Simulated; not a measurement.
# V_B (−2) in a 36-atom cell of BP (F-43m), part 2 of 2

How does the lattice of BP (F-43m) respond to V_B at charge −2, and which states lie at the filling edge? The model is a cell of 36 host atoms with 1 B taken out.

Plane-wave PAW DFT, r2SCAN; relaxation and single points of a defect supercell at fixed charge in a uniform background.

So far: Set-up; Geometry, r2SCAN.

### 3. Single point on the relaxed structure

Level of this step: plane-wave PAW DFT, r2SCAN; single point of a charged defect supercell on the structure relaxed with r2SCAN; PAW set soft_1.

The relaxed structure is kept and the sampling changed to a 2×2×2 shifted mesh. This run also reports how far each state near the gap is spread, and the spin density at the nuclei.

The sampling is now a 2×2×2 shifted mesh.

File qm2_M3.point/input.yaml:

```yaml
crystal:
  checkpoint: "../qm2_M3.relax.run"
  host: checkpoint
total_charge: -2
basis:
  ecutwfc: 500
  xc_grid: 2
hamiltonian:
  xc: r2scan
  pseudopotentials: { kind: paw, paw: { folder: soft_1 } }
kpoints:
  mp_grid: { grid: [2, 2, 2], shift: [0.5, 0.5, 0.5] }
magnetization:
  spin_polarized: true
  initial_magnetization: 3
  spin_locking: { lock_magnetization: hard }
scf:
  occupations: { method: fermi_dirac, width: 0.01 }
  max_iter: 60
output:
  forces: true
  eigenvalues: true
  charged_corrections:
    epsilon: 9.31
    static_epsilon: 9.42
    defect_position: [0.5, 0.333333, 0.666667]
  eigenstates: { localisation: true }
  populations: true
  efg: {}
checkpoint:
  read: "../qm2_M3.relax.run"
  write: "../qm2_M3.point.run"
  compress: false
  write_wavefunctions: false
  write_every: 100000
```

Command:

```bash
dft run input.yaml --threads 8 --pin off --max-ram 15073MiB --backend cpu --events-out ev --progress --plain --runs-dir out
```

Numbers of over 12 decimals in the logs are rounded to 6 here.

The program printed:

```text
[...]
crystal.checkpoint: the structure is that of <dir>, a `relax` run, at its step 7: its result, under r2scan at a charge of -2 e; 35 atoms read, 0 with a starting moment; crystal.structure_sha256 for this input is
[...]
Crystal: 35 atoms, lattice volume = 420.086 Å³
Basis set: ecut = 500 eV, 10687 PW (Γ), exchange–correlation on 96×144×144 points (8 copies of the dense FFT grid, shifted against one another)
Bands: 108, of which v1, the nominal top of the filled ones, is band 72 counted from 1 (71 counted from 0)
Symmetry: 1 space group operations
[...]
k-points: 4 of 8 (time reversal used)
[...]
Stability of the state it starts from, as read at its close in the collinear treatment: not read, because the mixer in use, unlike msr1, does not test its closes by its own steps (another_mixer); its run was given moments
Starting moments: Σ|m| = 3 μB on 35 of 35 sites; this step starts from the density that it was given
[...]
SCF iter   1: F=—  HF=-16319.634502 eV  |F-HF|=—  |Δ(HF+E_count)|=         —  Δρ=3.07e-3 (↑2.35e-3 ↓3.07e-3)  dr2=1.52e-1  dr2_τ=7.01e-4  dr2_m=1.18e-2  M=3.000 μB ∫|m|=3.023 μB  β_m=1.20  ethr=1.06e-4  ⟨swp⟩=4.8  Hψ=6278  notcnv=0
[...]
spin=Collinear: Kerker preconditioning applied to the charge; magnetization (m = ρ↑ − ρ↓) channel mixes plain (no charge-response kernel on spin).
SCF iter   2: F=—  HF=-16319.684394 eV  |F-HF|=—  |Δ(HF+E_count)|=   4.99e-2  Δρ=2.07e-3 (↑1.79e-3 ↓2.07e-3)  dr2=1.40e-1  dr2_τ=6.81e-5  dr2_m=1.31e-3  M=3.000 μB ∫|m|=3.009 μB  β_m=1.20  ethr=1.06e-4  ⟨swp⟩=3.2  Hψ=1793  notcnv=0  κ⁻¹=1.0e0(r=1)
[...]
SCF iter  14: F=-16319.661060 eV  HF=-16319.661060 eV  |F-HF|=2.20e-8  |Δ(HF+E_count)|=   7.59e-9  Δρ=1.57e-6 (↑1.57e-6 ↓1.53e-6)  dr2=5.27e-8  dr2_τ=6.38e-10  dr2_m=4.22e-10  M=3.000 μB ∫|m|=3.009 μB  ethr=6.99e-11  ⟨swp⟩=7.2  Hψ=3572  notcnv=0
SCF 1 converged in 14 iterations: F = -16319.661060 eV  dr2 = 5.27e-8
[...]
this state was not tested for a lower state beside it, because the mixer in use, unlike msr1, does not test its closes by its own steps (another_mixer; see scf.mixing.algorithm and scf.lower_state_search)
SCF converged after 14 iterations
Magnetization: 3.0000 μB (73.0000 up, 70.0000 down)
Absolute magnetization: 3.0097 μB (∫|ρ↑−ρ↓|, with the PAW one-centre terms)
[...]
Per-site moments (μB) at R_I (Å): [(0.010906, 0.807112), (0.040688, 0.793733), (0.00709974, 0.802240), [... 32 left out ...]
Free energy (F): -16319.661060 eV
[...]
Internal energy: -16319.657139 eV  (E = F + TS)
E sigma→0 (E₀):  -16319.659099 eV
Entropy (-TS):   -0.003921 eV (-0.112 meV/atom)
Fermi energy:    10.284754 (↑ 10.987647, ↓ 9.451442) eV
[...]
--- Forces (eV/Å), atoms counted from 1 ---
  atom   1  B     -0.26485962     0.02941989     0.06757642
  atom   2  P      0.43326021    -0.00627567    -0.30189056
  [... 1 atom left out ...]
  atom   4  P      0.67529922    -0.55919356    -0.56707102
  atom   5  B     -0.35069246     0.13537210     0.12083661
  atom   6  P     -0.20953188    -0.06171873    -0.11161729
  [... 2 atoms left out ...]
  atom   9  B     -0.34856199     0.12477594     0.13683084
  atom  10  P     -0.21184474    -0.12008703    -0.06430515
  atom  11  B     -0.53035397     0.11213593     0.10929011
  [... 7 atoms left out ...]
  atom  19  B      0.06233430     0.08088601     0.03795500
  [... 2 atoms left out ...]
  atom  22  P      0.54711332     0.20923577     0.20615954
  atom  23  B     -0.25881005     0.32852952     0.17475695
  [... 8 atoms left out ...]
  atom  32  B      0.06428459     0.04255563     0.08183884
  [... 3 atoms left out ...]
  max |Σ_I F_I| component: 2.60e-3 eV/Å
--- PAW observables at the nuclei: V_zz in 10²¹ V/m², potentials from the cell's mean, atoms counted from 1 ---
  [... 6 lines on atoms farther from the defect left out ...]
  atom   4  P  V_zz =    -3.212389   η = 0.8658   by run symmetry: allowed
            electrostatic potential = -1495.556953 V   contact ρ = 16088.479131 e/Å³   contact ρ_s (e/Å³): all electrons +1.865203, valence +1.747829
  atom   5  B  V_zz =    +0.227248   η = 0.9751   by run symmetry: allowed
[...]
atom   6  P  V_zz =    -2.830623   η = 0.1397   by run symmetry: allowed
[...]
atom   9  B  V_zz =    +0.227310   η = 0.9730   by run symmetry: allowed
[...]
atom  10  P  V_zz =    -2.831597   η = 0.1441   by run symmetry: allowed
[...]
atom  11  B  V_zz =    +0.289227   η = 0.0506   by run symmetry: allowed
[...]
atom  19  B  V_zz =    -0.213155   η = 0.2279   by run symmetry: allowed
[...]
atom  22  P  V_zz =    -1.595049   η = 0.8570   by run symmetry: allowed
[...]
atom  23  B  V_zz =    -0.275076   η = 0.5198   by run symmetry: allowed
[...]
atom  32  B  V_zz =    -0.213110   η = 0.2304   by run symmetry: allowed
[...]
--- Charged-cell corrections in eV (Makov–Payne, q = -2.000 e, ε = 9.310 of the electrons, 9.420 with the ions) ---
[...]
E_corr1          = +1.158280  (monopole, q²α_M/2εL)
  F Makov-Payne    = n/a  (the rows are of the electrons' constant alone; dft place-levels tells what screens the charge)
[...]
--- Band table (eV; the first three rows and the last of 8) ---
[...]
[... further k-points left out ...]
--- Löwdin populations: 35 sites ---
  site symbol       q [e]    m [muB]
     0      B      3.6699     0.0295
     1      P      4.3112     0.0950
  [... 1 atom left out ...]
     3      P      4.6346     0.3867
     4      B      3.6714     0.0273
     5      P      4.6424     0.3448
  [... 2 atoms left out ...]
     8      B      3.6716     0.0274
     9      P      4.6426     0.3447
    10      B      3.6450     0.0754
  [... 7 atoms left out ...]
    18      B      3.6596     0.0494
  [... 2 atoms left out ...]
    21      P      4.5861     0.4481
    22      B      3.6790     0.0435
  [... 8 atoms left out ...]
    31      B      3.6594     0.0494
  [... 3 atoms left out ...]
  spilling = 0.009835 (of n_electrons = 143.000000)
```

The job ended after 14 s (8 threads of Intel Xeon 6975P-C (Granite Rapids), shared host; peak memory 2.5 GiB; 94 s of CPU time).

The column dr2 measures how far the density is from self-consistency, as an energy; F and HF (Harris–Foulkes) agree once it is small.

Under r2SCAN at a 2×2×2 shifted mesh the largest force component on this structure is 0.68 eV/Å, so it isn't at rest in these settings.

States next to the filling edge at the first k-point, on the run's own zero (eigenstates.tsv). The participation number counts the atoms that a state is spread over, of 35; bands count from 0.

```
spin  band  energy (eV)  occupation  participation  largest share on  share
down    64        7.168        1.00           30.9               P35   0.04
down    65        7.455        1.00           30.4               B27   0.05
down    66        7.461        1.00           29.3               P29   0.05
down    67        7.908        1.00           28.6               P12   0.05
down    68        8.151        1.00           27.9                B1   0.06
down    69        9.328        1.00            9.2                P4   0.26
down    70        9.802        0.00            6.2               P22   0.33
down    71       10.192        0.00            7.8                P6   0.24
down    72       11.149        0.00           30.6               P29   0.05
down    73       11.435        0.00           30.7               P31   0.06
down    74       11.729        0.00           29.7               P26   0.05
  up    66        7.364        1.00           28.4               P29   0.06
  up    67        7.740        1.00           26.9               P22   0.06
  up    68        8.024        1.00           26.8                B1   0.07
  up    69        8.745        1.00            8.3                P4   0.30
  up    70        9.080        1.00            8.7               P22   0.28
  up    71        9.568        1.00            8.9                P6   0.22
  up    72       11.008        0.11           30.6               P29   0.05
  up    73       11.306        0.00           30.7               P31   0.06
  up    74       11.628        0.00           30.1               P26   0.05
  up    75       11.653        0.00           28.9               P31   0.06
  up    76       11.953        0.00           30.8               P22   0.05
```

Valence electrons by atom (Löwdin), nearest atoms first, with the excess over far atoms of the same element, which can also hold differences between inequivalent host sites (the log counts sites from 0):

```
atom  distance from the centre (Å)  electrons  excess
  P4                          1.94      4.635   0.303
  P6                          1.96      4.642   0.311
 P10                          1.96      4.643   0.311
 P22                          2.00      4.586   0.255
 B19                          3.18      3.660  -0.016
 B32                          3.19      3.659  -0.016
 B11                          3.19      3.645  -0.030
  B5                          3.20      3.671  -0.004
```

The largest moments in the atoms' spheres: P22 0.16, P4 0.13, P6 0.12, P10 0.12, B11 0.05, P2 0.04 μB.

Contact couplings A = (2/3) μ0 ge μB gN μN ρs / (2S h), for each element's most abundant magnetic isotope:

```
atom  isotope  distance from the centre (Å)  contact spin density (e/Å³)  A (MHz)
 P22      31P                          2.00                         2.25    201.5
 P10      31P                          1.96                         2.09    186.8
  P6      31P                          1.96                         2.09    186.6
  P4      31P                          1.94                         1.87    166.9
  P2      31P                          4.92                        0.533     47.7
 P16      31P                          4.93                        0.530     47.4
 P33      31P                          3.76                        0.519     46.4
 P20      31P                          3.77                        0.519     46.4
 P14      31P                          4.94                        0.459     41.0
 P31      31P                          5.88                        0.400     35.8
```

From the caveats of place-levels on the r2SCAN run of this state at a 2×2×2 shifted mesh, each cut to its opening words:

- charge −2 (3 μB): it parts from the run at its places by a charge that spreads by about 1.5 Å along one vector (0.9 Å or more is wide), by its potential at epsilon 9.31, taken [...]
- charge −2 (3 μB): its alignment with the host at atomic sites is doubtful: the mean over the far sites moves by -0.0983 eV from their farther parts to their nearer, more than [...]
- charge −2 (3 μB): the host's ions (past the first shell or, of a walk that freed a part, those that it held) aren't shown at rest: they stand up to 0.035 Å off their sites, 0.79 [...]
- charge −2 (3 μB): its moments are held at its close (magnetization.spin_locking), by a field of 0.703 eV a Bohr magneton, and its energy and levels are of the state that this [...]
- charge −2 (3 μB): flagged: stability check not made

### 4. Outcome

| Property | Result |
| --- | --- |
| charge | −2 |
| total moment | 3.00 μB, locked in the input |
| energy over the lowest state of this charge, uncorrected | 1.29 eV |
| energy gained in the first finished relaxation of this state as set up | 1.20 eV, from the randomly displaced start |
| largest displacement from the ideal sites | 0.07 Å |
| atoms nearest to the centre | P 1.94, P 1.96, P 1.96, P 2.00, B 3.18, B 3.19, B 3.19, B 3.20, B 3.20, B 3.21, B 3.21, B 3.21, B 3.22, B 3.23 Å |
| states at the filling edge | filled in part |

At charge −2 the cell relaxes by 1.20 eV from its start (a figure that depends in part on that start) in its first finished relaxation; after the last one (r2SCAN) atoms stand up to 0.07 Å from the ideal sites. place-levels (r2SCAN) holds charge −2 at 1 μB (lowest) and 3 μB (1.25 eV over the lowest), and puts (−1/−2) at 1.33 eV (no change of the lowest state) and (−2/−3) at 1.25 eV (with band filling) (no change of the lowest state) above the valence top, with a gap of 1.24 eV. Another run of this charge, with another spin or start, lies 1.29 eV lower under r2SCAN at a 2×2×2 shifted mesh, so this is not the ground state. The energy fell by 1.197 eV from the randomly displaced start; against the sites as typed, P4 ends farthest off, by 0.07 Å, once the mean shift is taken out. Under r2SCAN at a 2×2×2 shifted mesh, some levels at the filling edge are filled in part, under a smearing of 0.01 eV. Limits: the images are only 6.4 Å apart; r2SCAN makes the gap too small and tends to spread out bound carriers; force components of up to 0.68 eV/Å remain in a run at the final settings.

[Logs are printed without paths, hosts, clocks, repeated set-up lines and the standing remarks that a program may print on its own settings, such as how far it seeks lower states.]

[Hosts, paths, dates, database ids (printed as entryN), source tags and the programs' standing remarks are cut or masked in the printed files.]

[A defect's name tells the site on which it was built; relaxed atoms can leave that site.]

[For some hosts the program warned that the k-mesh of the response run may be too coarse for force constants and the static dielectric constant; such warnings are not shown here.]
